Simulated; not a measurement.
## Ti_Al in AlN (P6_3mc), charge 0

Aim: the structure, spin and electronic states of Ti_Al in AlN (P6_3mc) with charge 0. The model is a cell of 72 host atoms with 1 Al taken out and 1 Ti put in.

Method: plane-wave PAW DFT, r2SCAN; relaxation and single points of a defect supercell.

### Step 1. Set-up

The cell holds 72 atoms: 35 Al, 36 N and 1 Ti. Its edges and angles: a = 9.320 Å, b = 9.320 Å, c = 9.956 Å, α = 90.0°, β = 90.0°, γ = 120.0°. It derives from AlN (space group P6_3mc). Nearest the centre at fractional (0.444, 0.556, 0.500): Ti34 at 0.00 Å, N11 at 1.89 Å, N43 at 1.89 Å, N35 at 1.89 Å, N40 at 1.90 Å, Al9 at 3.07 Å, Al13 at 3.07 Å, Al41 at 3.07 Å.

As a file:

```xyz
72
Lattice="9.3196 0.0000 0.0000 -4.6598 8.0710 0.0000 0.0000 0.0000 9.9565" Properties=species:S:1:pos:R:3 pbc="T T T"
Al    1.5533    0.8968    2.4852
Al    0.0000    1.7936    4.9743
N     1.5533    0.8968    4.3848
N     0.0000    1.7936    1.8957
Al    1.5533    0.8968    7.4634
Al    0.0000    1.7936    9.9525
N     1.5533    0.8968    9.3631
N     0.0000    1.7936    6.8739
Al    0.0000    3.5871    2.4852
Al   -1.5533    4.4839    4.9743
N     0.0000    3.5871    4.3848
N    -1.5533    4.4839    1.8957
Al    0.0000    3.5871    7.4634
Al   -1.5533    4.4839    9.9525
N     0.0000    3.5871    9.3631
N    -1.5533    4.4839    6.8739
Al   -1.5533    6.2774    2.4852
Al   -3.1065    7.1742    4.9743
N    -1.5533    6.2774    4.3848
N    -3.1065    7.1742    1.8957
Al   -1.5533    6.2774    7.4634
Al   -3.1065    7.1742    9.9525
N    -1.5533    6.2774    9.3631
N    -3.1065    7.1742    6.8739
Al    4.6598    0.8968    2.4852
Al    3.1065    1.7936    4.9743
N     4.6598    0.8968    4.3848
N     3.1065    1.7936    1.8957
Al    4.6598    0.8968    7.4634
Al    3.1065    1.7936    9.9525
N     4.6598    0.8968    9.3631
N     3.1065    1.7936    6.8739
Al    3.1065    3.5871    2.4852
Ti    1.5533    4.4839    4.9743
N     3.1065    3.5871    4.3848
N     1.5533    4.4839    1.8957
Al    3.1065    3.5871    7.4634
Al    1.5533    4.4839    9.9525
N     3.1065    3.5871    9.3631
N     1.5533    4.4839    6.8739
Al    1.5533    6.2774    2.4852
Al    0.0000    7.1742    4.9743
N     1.5533    6.2774    4.3848
N     0.0000    7.1742    1.8957
Al    1.5533    6.2774    7.4634
Al    0.0000    7.1742    9.9525
N     1.5533    6.2774    9.3631
N     0.0000    7.1742    6.8739
Al    7.7663    0.8968    2.4852
Al    6.2130    1.7936    4.9743
N     7.7663    0.8968    4.3848
N     6.2130    1.7936    1.8957
Al    7.7663    0.8968    7.4634
Al    6.2130    1.7936    9.9525
N     7.7663    0.8968    9.3631
N     6.2130    1.7936    6.8739
Al    6.2130    3.5871    2.4852
Al    4.6598    4.4839    4.9743
N     6.2130    3.5871    4.3848
N     4.6598    4.4839    1.8957
Al    6.2130    3.5871    7.4634
Al    4.6598    4.4839    9.9525
N     6.2130    3.5871    9.3631
N     4.6598    4.4839    6.8739
Al    4.6598    6.2774    2.4852
Al    3.1065    7.1742    4.9743
N     4.6598    6.2774    4.3848
N     3.1065    7.1742    1.8957
Al    4.6598    6.2774    7.4634
Al    3.1065    7.1742    9.9525
N     4.6598    6.2774    9.3631
N     3.1065    7.1742    6.8739
```

The host's dielectric constants go in as inputs: (4.49, 4.49, 4.72) for the electrons alone, (8.15, 8.15, 9.65) with the ions, computed on the host (DFPT, PBEsol, on the r2SCAN cell), and a cell off the functional's own equilibrium shifts the ionic part.

The cell's shortest repeat is 9.3 Å.

The run is spin-polarised, with the moment locked to 1 μB.

### Step 2. Geometry, r2SCAN

Random displacements of about 0.05 Å break the site symmetry at the start, so that the relaxation can reach a distorted minimum if there is one. Forces are taken at one point at (¼, ¼, ¼). The electron count is odd, so at least one spin is unpaired; this run locks the moment at 1 μB.

File q0_M1.relax/input.yaml:

```yaml
crystal:
  lattice:
    - [9.31956554, 9.0e-08, 0.0]
    - [-4.65978284, 8.07098046, 0.0]
    - [0.0, 0.0, 9.95647772]
  atoms:
    - { symbol: Al, position: [0.22222222, 0.11111111, 0.24960167] }
    - { symbol: Al, position: [0.11111111, 0.22222222, 0.49960167] }
    - { symbol: "N", position: [0.22222222, 0.11111111, 0.44039833] }
    - { symbol: "N", position: [0.11111111, 0.22222222, 0.19039833] }
    - { symbol: Al, position: [0.22222222, 0.11111111, 0.74960167] }
    - { symbol: Al, position: [0.11111111, 0.22222222, 0.99960167] }
    - { symbol: "N", position: [0.22222222, 0.11111111, 0.94039833] }
    - { symbol: "N", position: [0.11111111, 0.22222222, 0.69039833] }
    - { symbol: Al, position: [0.22222222, 0.44444444, 0.24960167] }
    - { symbol: Al, position: [0.11111111, 0.55555556, 0.49960167] }
    - { symbol: "N", position: [0.22222222, 0.44444444, 0.44039833] }
    - { symbol: "N", position: [0.11111111, 0.55555556, 0.19039833] }
    - { symbol: Al, position: [0.22222222, 0.44444444, 0.74960167] }
    - { symbol: Al, position: [0.11111111, 0.55555556, 0.99960167] }
    - { symbol: "N", position: [0.22222222, 0.44444444, 0.94039833] }
    - { symbol: "N", position: [0.11111111, 0.55555556, 0.69039833] }
    - { symbol: Al, position: [0.22222222, 0.77777778, 0.24960167] }
    - { symbol: Al, position: [0.11111111, 0.88888889, 0.49960167] }
    - { symbol: "N", position: [0.22222222, 0.77777778, 0.44039833] }
    - { symbol: "N", position: [0.11111111, 0.88888889, 0.19039833] }
    - { symbol: Al, position: [0.22222222, 0.77777778, 0.74960167] }
    - { symbol: Al, position: [0.11111111, 0.88888889, 0.99960167] }
    - { symbol: "N", position: [0.22222222, 0.77777778, 0.94039833] }
    - { symbol: "N", position: [0.11111111, 0.88888889, 0.69039833] }
    - { symbol: Al, position: [0.55555556, 0.11111111, 0.24960167] }
    - { symbol: Al, position: [0.44444444, 0.22222222, 0.49960167] }
    - { symbol: "N", position: [0.55555556, 0.11111111, 0.44039833] }
    - { symbol: "N", position: [0.44444444, 0.22222222, 0.19039833] }
    - { symbol: Al, position: [0.55555556, 0.11111111, 0.74960167] }
    - { symbol: Al, position: [0.44444444, 0.22222222, 0.99960167] }
    - { symbol: "N", position: [0.55555556, 0.11111111, 0.94039833] }
    - { symbol: "N", position: [0.44444444, 0.22222222, 0.69039833] }
    - { symbol: Al, position: [0.55555556, 0.44444444, 0.24960167] }
    - { symbol: Ti, position: [0.44444444, 0.55555556, 0.49960167], spin: 1.0 }
    - { symbol: "N", position: [0.55555556, 0.44444444, 0.44039833] }
    - { symbol: "N", position: [0.44444444, 0.55555556, 0.19039833] }
    - { symbol: Al, position: [0.55555556, 0.44444444, 0.74960167] }
    - { symbol: Al, position: [0.44444444, 0.55555556, 0.99960167] }
    - { symbol: "N", position: [0.55555556, 0.44444444, 0.94039833] }
    - { symbol: "N", position: [0.44444444, 0.55555556, 0.69039833] }
    - { symbol: Al, position: [0.55555556, 0.77777778, 0.24960167] }
    - { symbol: Al, position: [0.44444444, 0.88888889, 0.49960167] }
    - { symbol: "N", position: [0.55555556, 0.77777778, 0.44039833] }
    - { symbol: "N", position: [0.44444444, 0.88888889, 0.19039833] }
    - { symbol: Al, position: [0.55555556, 0.77777778, 0.74960167] }
    - { symbol: Al, position: [0.44444444, 0.88888889, 0.99960167] }
    - { symbol: "N", position: [0.55555556, 0.77777778, 0.94039833] }
    - { symbol: "N", position: [0.44444444, 0.88888889, 0.69039833] }
    - { symbol: Al, position: [0.88888889, 0.11111111, 0.24960167] }
    - { symbol: Al, position: [0.77777778, 0.22222222, 0.49960167] }
    - { symbol: "N", position: [0.88888889, 0.11111111, 0.44039833] }
    - { symbol: "N", position: [0.77777778, 0.22222222, 0.19039833] }
    - { symbol: Al, position: [0.88888889, 0.11111111, 0.74960167] }
    - { symbol: Al, position: [0.77777778, 0.22222222, 0.99960167] }
    - { symbol: "N", position: [0.88888889, 0.11111111, 0.94039833] }
    - { symbol: "N", position: [0.77777778, 0.22222222, 0.69039833] }
    - { symbol: Al, position: [0.88888889, 0.44444444, 0.24960167] }
    - { symbol: Al, position: [0.77777778, 0.55555556, 0.49960167] }
    - { symbol: "N", position: [0.88888889, 0.44444444, 0.44039833] }
    - { symbol: "N", position: [0.77777778, 0.55555556, 0.19039833] }
    - { symbol: Al, position: [0.88888889, 0.44444444, 0.74960167] }
    - { symbol: Al, position: [0.77777778, 0.55555556, 0.99960167] }
    - { symbol: "N", position: [0.88888889, 0.44444444, 0.94039833] }
    - { symbol: "N", position: [0.77777778, 0.55555556, 0.69039833] }
    - { symbol: Al, position: [0.88888889, 0.77777778, 0.24960167] }
    - { symbol: Al, position: [0.77777778, 0.88888889, 0.49960167] }
    - { symbol: "N", position: [0.88888889, 0.77777778, 0.44039833] }
    - { symbol: "N", position: [0.77777778, 0.88888889, 0.19039833] }
    - { symbol: Al, position: [0.88888889, 0.77777778, 0.74960167] }
    - { symbol: Al, position: [0.77777778, 0.88888889, 0.99960167] }
    - { symbol: "N", position: [0.88888889, 0.77777778, 0.94039833] }
    - { symbol: "N", position: [0.77777778, 0.88888889, 0.69039833] }
  host:
    repeats: [3, 3, 2]
    atoms:
      - { symbol: Al, position: [0.66666667, 0.33333333, 0.49920333] }
      - { symbol: Al, position: [0.33333333, 0.66666667, 0.99920333] }
      - { symbol: "N", position: [0.66666667, 0.33333333, 0.88079667] }
      - { symbol: "N", position: [0.33333333, 0.66666667, 0.38079667] }
basis:
  ecutwfc: 500
  xc_grid: 2
hamiltonian:
  xc: r2scan
  pseudopotentials: { kind: paw, paw: { folder: soft_1 } }
kpoints:
  mp_grid: { grid: [1, 1, 1], shift: [0.25, 0.25, 0.25] }
magnetization:
  spin_polarized: true
  initial_magnetization: 1
  spin_locking: { lock_magnetization: hard }
scf:
  occupations: { method: fixed }
  max_iter: 100
output:
  forces: true
  charged_corrections:
    epsilon: [4.49, 4.49, 4.72]
    static_epsilon: [8.15, 8.15, 9.65]
    defect_position: [0.444444, 0.555556, 0.499602]
relax:
  f_tol: 0.02
  max_steps: 80
  random_displacement: { amplitude: 0.05, seed: 7209 }
checkpoint:
  write: "../q0_M1.relax.run"
  compress: false
  write_wavefunctions: true
  write_every: 100000
```

Run with:

```bash
$ dft run input.yaml --threads 4 --pin off --max-ram 7536MiB --backend cpu --events-out ev --progress --plain --runs-dir out
```

Numbers of over 12 decimals in the logs are rounded to 6 here.

Output:

```text
[... repeated set-up lines and file paths are left out, and long positions are rounded to six places ...]
Warning: This run holds its total moment fixed (magnetization.spin_locking.lock_magnetization: hard) and mixes its density by anderson or broyden (scf.mixing.algorithm, typed or taken by auto). [...]
Engine: dft, aarch64-unknown-linux-gnu
Pseudopotentials: kind: paw
Pseudopotential: Al, paw, valence charge 3, recommended cutoff 500 eV (meta_gga), soft_1/Al.paw
Pseudopotential: N, paw, valence charge 5, recommended cutoff 500 eV (meta_gga), soft_1/N.paw
Pseudopotential: Ti, paw, valence charge 12, recommended cutoff 500 eV (meta_gga), soft_1/Ti.paw
Functional definition: r2SCAN
  parameter k0 = 0.174
  parameter k1 = 0.065
  parameter a1 = 4.9479
  exchange = r2scan_x(k0 = k0, k1 = k1, a1 = a1)
  correlation = r2scan_c
Crystal: 72 atoms, lattice volume = 748.907 Å³
Basis set: ecut = 500 eV, 18913 PW (Γ), exchange–correlation on 144×144×150 points (8 copies of the dense FFT grid, shifted against one another)
Bands: 221, of which v1, the nominal top of the filled ones, is band 149 counted from 1 (148 counted from 0)
Symmetry: 1 space group operations
k-points: 1
Non-local potential: Al, projectors of the file, l = 0: 2, l = 1: 2, l = 2: 1
Non-local potential: N, projectors of the file, l = 0: 2, l = 1: 2, l = 2: 1
Non-local potential: Ti, projectors of the file, l = 0: 3, l = 1: 2, l = 2: 3, l = 3: 1
PAW form: soft (Blöchl's): semilocal exchange-correlation on the pseudo side does not see the compensation charge
PAW frozen core: Al, regenerated for the run's functional (the file was generated under x = pbe(κ = 0.804, μ = 0.219515), c = pbe(β = 0.066725))
PAW frozen core: N, regenerated for the run's functional (the file was generated under x = pbe(κ = 0.804, μ = 0.219515), c = pbe(β = 0.066725))
PAW frozen core: Ti, regenerated for the run's functional (the file was generated under x = pbe(κ = 0.804, μ = 0.219515), c = pbe(β = 0.066725))
PAW one-centre angular grid: Al, 302 points (default); XC on 160 Gauss nodes
PAW one-centre angular grid: N, 302 points (default); XC on 160 Gauss nodes
PAW one-centre angular grid: Ti, 590 points (default); XC on 160 Gauss nodes
Initial density: superposition of atomic densities (chi_scale 0.1, normalization cell, long waves kept (reshape's long-wave potential 0.25 eV rms))
Starting moments: Σ|m| = 1 μB on 1 of 72 sites
Initial wavefunctions: pseudopotential atomic-orbital guess
Functional: x = r2scan, c = r2scan; τ floored in thin density (d = 2e-4 eV/Å³)
SCF iter   1: F=—  HF=-35424.685286 eV  |F-HF|=—  |Δ(HF+E_count)|=         —  Δρ=6.76e-2 (↑6.76e-2 ↓6.72e-2)  dr2=1.73e2  dr2_τ=4.81e0  dr2_m=1.97e-1  M=1.000 μB ∫|m|=1.185 μB  β_m=1.20  ethr=3.10e-3  ⟨swp⟩=6.0  Hψ=1501  notcnv=0  defer=137
preconditioner: auto → Resta (q_TF=auto, 2.339 Å⁻¹)  ε∞=3.4  [insulator: Δε(μ)=0.054 eV  Ē_g=14.833 eV  n_scr=162 (ndim 8)  ℏωp=23.1 eV  f_vac=0.000  ε∞_Penn≈3.4]
spin=Collinear: Resta preconditioning applied to the charge; magnetization (m = ρ↑ − ρ↓) channel mixes plain (no charge-response kernel on spin).
SCF iter   2: F=—  HF=-35390.626356 eV  |F-HF|=—  |Δ(HF+E_count)|=    3.41e1  Δρ=3.56e-2 (↑3.54e-2 ↓3.56e-2)  dr2=4.88e1  dr2_τ=3.56e-1  dr2_m=8.78e-3  M=1.000 μB ∫|m|=1.166 μB  β_m=1.20  ethr=3.10e-3  ⟨swp⟩=3.0  Hψ=773  notcnv=0  defer=136  κ⁻¹=1.0e0(r=1)
SCF iter   3: F=—  HF=-35385.428922 eV  |F-HF|=—  |Δ(HF+E_count)|=    5.20e0  Δρ=1.76e-2 (↑1.76e-2 ↓1.76e-2)  dr2=5.90e0  dr2_τ=6.28e-2  dr2_m=1.68e-3  M=1.000 μB ∫|m|=1.177 μB  β_m=1.20  ethr=3.10e-3  ⟨swp⟩=3.0  Hψ=915  notcnv=0  defer=139  κ⁻¹=6.2e-2(r=2)
SCF iter   4: F=—  HF=-35386.081925 eV  |F-HF|=—  |Δ(HF+E_count)|=   6.53e-1  Δρ=1.18e-2 (↑1.18e-2 ↓1.18e-2)  dr2=2.09e0  dr2_τ=3.08e-2  dr2_m=6.65e-4  M=1.000 μB ∫|m|=1.150 μB  β_m=1.20  ethr=1.99e-3  ⟨swp⟩=2.0  Hψ=388  notcnv=0  defer=139  κ⁻¹=6.0e-3(r=3)
SCF iter   5: F=—  HF=-35386.259496 eV  |F-HF|=—  |Δ(HF+E_count)|=   1.78e-1  Δρ=1.62e-3 (↑1.49e-3 ↓1.62e-3)  dr2=4.69e-2  dr2_τ=1.07e-3  dr2_m=1.04e-3  M=1.000 μB ∫|m|=1.149 μB  β_m=1.20  ethr=7.02e-4  ⟨swp⟩=2.5  Hψ=610  notcnv=0  defer=140  κ⁻¹=2.4e-4(r=4)
SCF iter   6: F=—  HF=-35386.273225 eV  |F-HF|=—  |Δ(HF+E_count)|=   1.37e-2  Δρ=9.14e-4 (↑8.91e-4 ↓9.14e-4)  dr2=1.19e-2  dr2_τ=2.17e-4  dr2_m=1.15e-4  M=1.000 μB ∫|m|=1.126 μB  β_m=1.20  ethr=1.58e-5  ⟨swp⟩=3.0  Hψ=610  notcnv=0  defer=141  κ⁻¹=6.9e-5(r=5)
SCF iter   7: F=—  HF=-35386.274933 eV  |F-HF|=—  |Δ(HF+E_count)|=   1.71e-3  Δρ=4.66e-4 (↑4.57e-4 ↓4.66e-4)  dr2=3.23e-3  dr2_τ=5.71e-5  dr2_m=1.21e-5  M=1.000 μB ∫|m|=1.122 μB  β_m=1.20  ethr=4.01e-6  ⟨swp⟩=2.5  Hψ=684  notcnv=0  defer=141  κ⁻¹=2.1e-5(r=6)
SCF iter   8: F=—  HF=-35386.275304 eV  |F-HF|=—  |Δ(HF+E_count)|=   3.71e-4  Δρ=1.63e-4 (↑1.38e-4 ↓1.63e-4)  dr2=4.20e-4  dr2_τ=7.33e-6  dr2_m=1.33e-5  M=1.000 μB ∫|m|=1.122 μB  β_m=1.20  ethr=1.09e-6  ⟨swp⟩=2.0  Hψ=683  notcnv=0  defer=141  κ⁻¹=3.7e-6(r=7)
SCF iter   9: F=—  HF=-35386.275513 eV  |F-HF|=—  |Δ(HF+E_count)|=   2.09e-4  Δρ=6.34e-5 (↑5.94e-5 ↓6.34e-5)  dr2=8.17e-5  dr2_τ=1.17e-6  dr2_m=1.29e-6  M=1.000 μB ∫|m|=1.122 μB  β_m=1.20  ethr=1.42e-7  ⟨swp⟩=2.0  Hψ=606  notcnv=0  defer=141  κ⁻¹=6.2e-7(r=8)
[...]
relax step   4: F+E_penalty+E_count = -35388.75960860 eV  Δ(F+E_penalty+E_count) = -1.707e-1 eV  max|allowed force component| = 1.247e0 eV/Å  Δτ_max = 0.1827 Å  (8 SCF iters, dr2 threshold 1.00e-4 eV, accepted)
relax step   5: F+E_penalty+E_count = -35388.81925791 eV  Δ(F+E_penalty+E_count) = -5.965e-2 eV  max|allowed force component| = 2.761e-1 eV/Å  Δτ_max = 0.0615 Å  (8 SCF iters, dr2 threshold 1.00e-4 eV, accepted)
relax step   6: F+E_penalty+E_count = -35388.82434615 eV  Δ(F+E_penalty+E_count) = -5.088e-3 eV  max|allowed force component| = 4.795e-2 eV/Å  Δτ_max = 0.0152 Å  (7 SCF iters, dr2 threshold 4.76e-6 eV, accepted)
[...]
relax step   7: F+E_penalty+E_count = -35388.82476403 eV  Δ(F+E_penalty+E_count) = -4.179e-4 eV  max|allowed force component| = 9.503e-3 eV/Å  Δτ_max = 0.0031 Å  (10 SCF iters, accepted)
NSCF: frozen V_eff on 1 k-points
the band table was solved once a step of the walk had ended and its energy, with any forces and stress, was formed, with the checks that follow a solve (2391 applications of the Hamiltonian). They found nothing against the state; [...]
iter 1 solved again at ethr=2.83e-12 eV; its pass at ethr=3.10e-3 eV (dr2=8.41e-9 eV) is discarded
SCF iter   1: F=—  HF=-35388.824764 eV  |F-HF|=—  |Δ(HF+E_count)|=         —  Δρ=1.04e-6 (↑1.04e-6 ↓5.73e-7)  dr2=8.36e-9  dr2_τ=1.54e-10  dr2_m=7.79e-10  M=1.000 μB ∫|m|=1.132 μB  β_m=1.20  ethr=2.83e-12  ⟨swp⟩=1.0  Hψ=1234  notcnv=0
SCF iter   2: F=-35388.824764 eV  HF=-35388.824764 eV  |F-HF|=7.86e-10  |Δ(HF+E_count)|=   1.27e-9  Δρ=9.34e-7 (↑9.34e-7 ↓5.57e-7)  dr2=7.46e-9  dr2_τ=9.30e-11  dr2_m=3.44e-10  M=1.000 μB ∫|m|=1.132 μB  ethr=2.81e-12  ⟨swp⟩=2.5  Hψ=749  notcnv=0
SCF 8 converged in 2 iterations: F = -35388.824764 eV  dr2 = 7.46e-9
NSCF: frozen V_eff on 1 k-points
the band table was solved once a step of the walk had ended and its energy, with any forces and stress, was formed, with the checks that follow a solve (1562 applications of the Hamiltonian). They found nothing against the state; [...]
SCF converged after 2 iterations
Stability not checked: this state was not tested for a lower state beside it, because the mixer in use, unlike msr1, does not test its closes by its own steps (another_mixer; see scf.mixing.algorithm and scf.lower_state_search)
Magnetization: 1.0000 μB (149.0000 up, 148.0000 down)
Absolute magnetization: 1.1250 μB (∫|ρ↑−ρ↓|, with the PAW one-centre terms)
Spin contamination: 0.0041 ħ² per cell (⟨S²⟩ above its minimum at these occupations)
Per-site moments (μB) at R_I (Å): [(3.281274397910778e-5, 0.776771), (0.000191074, 0.772662), (0.000166558, 0.779518), [... 69 left out ...]
Free energy (F): -35388.824764 eV
Harris-Foulkes:  -35388.824764 eV  (|F-HF|=7.86e-10)
Internal energy: -35388.824764 eV  (E = F + TS)
E sigma→0 (E₀):  -35388.824764 eV
Fermi energy:    10.544756 (↑ 10.544756, ↓ 6.801431) eV
--- Per-component energies (eV) ---
  E_band       = 221.132167
  E_kinetic    = 5942.450876
  E_local      = -9057.577988  (includes V_loc(G=0)·N_el)
  E_nonlocal   = 1623.684121
  E_hartree    = 3458.463733
  E_xc         = -3545.709247
  E_vxc        = -4376.043455  (∫ρ·V_xc dr)
  E_paw        = -22356.698238  (= ΣΔE_a)
  E_vpaw       = -1063.833747  (= ΣTr[D̂ρ^β])
  E_aug_tail   = 0.000410  (compensation charges beyond the density's cutoff)
  E_vtau       = 235.524677  (kinetic-family band-sum trace: ∫τ·v_τ [+ j·A + Jᵃ·Aᵃ] dr)
  E_ewald      = -11450.016858
  E_core_change = -3.421573  (= ΣΔE_core)
  E_smearing   = -0.000000  (= −TS)
  E_closure    = 0.000000  (closes the sum)
  Σ components = -35388.824764   (vs F -35388.824764, Δ=0.00e0)
--- Forces (eV/Å), atoms counted from 1 ---
  atom   1  Al     0.00068720    -0.00092617    -0.00069188
  atom   2  Al     0.00178858    -0.00620338    -0.00121630
  [... 6 atoms left out ...]
  atom   9  Al     0.00250852     0.00034873    -0.00055350
  [... 1 atom left out ...]
  atom  11  N      0.00620420     0.00170417    -0.00190908
  [... 1 atom left out ...]
  atom  13  Al     0.00174717     0.00007947     0.00316269
  [... 20 atoms left out ...]
  atom  34  Ti    -0.00506169    -0.00950666    -0.00674041
  atom  35  N     -0.00097040     0.00442343    -0.00131327
  [... 1 atom left out ...]
  atom  37  Al     0.00310871    -0.00148789    -0.00145789
  [... 2 atoms left out ...]
  atom  40  N     -0.00017285    -0.00081315     0.00930899
  atom  41  Al     0.00065322    -0.00203198     0.00187085
  [... 1 atom left out ...]
  atom  43  N      0.00236665     0.00440974    -0.00378888
  [... 1 atom left out ...]
  atom  45  Al     0.00028945    -0.00159106     0.00151820
  [... 27 atoms left out ...]
  max |Σ_I F_I| component: 5.62e-3 eV/Å
--- Band table (eV) ---
  k-point 0 ↑: bands = ["-49.7330", "-25.2070", "-25.0396", "-25.0371", [... 213 left out ...] "17.8720", "17.8834", "17.9267", "17.9829"]
  k-point 0 ↓: bands = ["-48.8108", "-24.8925", "-23.7667", "-23.7548", [... 213 left out ...] "17.8771", "17.8964", "17.9359", "18.0004"]
--- Relaxed structure (7 steps of the walk, 7 accepted, 0 SCFs on fresh bases) ---
  F+E_penalty+E_count = -35388.82476403 eV   max|allowed force component| = 9.503e-3 eV/Å
  atoms:
    - { symbol: Al, position: [0.221718, 0.111142, 0.249551] }
    - { symbol: Al, position: [0.108560, 0.221683, 0.499818] }
    [... 6 atoms left out ...]
    - { symbol: Al, position: [0.218131, 0.442839, 0.247227] }
    [... 1 atom left out ...]
    - { symbol: N, position: [0.208018, 0.439636, 0.435798] }
    [... 1 atom left out ...]
    - { symbol: Al, position: [0.222899, 0.444039, 0.750250] }
    [... 20 atoms left out ...]
    - { symbol: Ti, position: [0.446818, 0.553184, 0.488927] }
    - { symbol: N, position: [0.562578, 0.436802, 0.437524] }
    [... 1 atom left out ...]
    - { symbol: Al, position: [0.555887, 0.443700, 0.751849] }
    [... 2 atoms left out ...]
    - { symbol: N, position: [0.445519, 0.554196, 0.696409] }
    - { symbol: Al, position: [0.556725, 0.781481, 0.247189] }
    [... 1 atom left out ...]
    - { symbol: N, position: [0.559917, 0.791637, 0.435838] }
    [... 1 atom left out ...]
    - { symbol: Al, position: [0.555603, 0.776769, 0.750300] }
    [... 27 atoms left out ...]
```

Run time: 4.1 min. Hardware: 4 threads of Arm Neoverse V1, shared host; peak memory 2.7 GiB; 16 min of CPU time.

[end of part 1 of 2]

[Logs are printed without paths, hosts, clocks, repeated set-up lines and the standing remarks that a program may print on its own settings, such as how far it seeks lower states.]

[Hosts, paths, dates, database ids (printed as entryN), source tags and the programs' standing remarks are cut or masked in the printed files.]

[A defect's name tells the site on which it was built; relaxed atoms can leave that site.]

[For some hosts the program warned that the k-mesh of the response run may be too coarse for force constants and the static dielectric constant; such warnings are not shown here.]
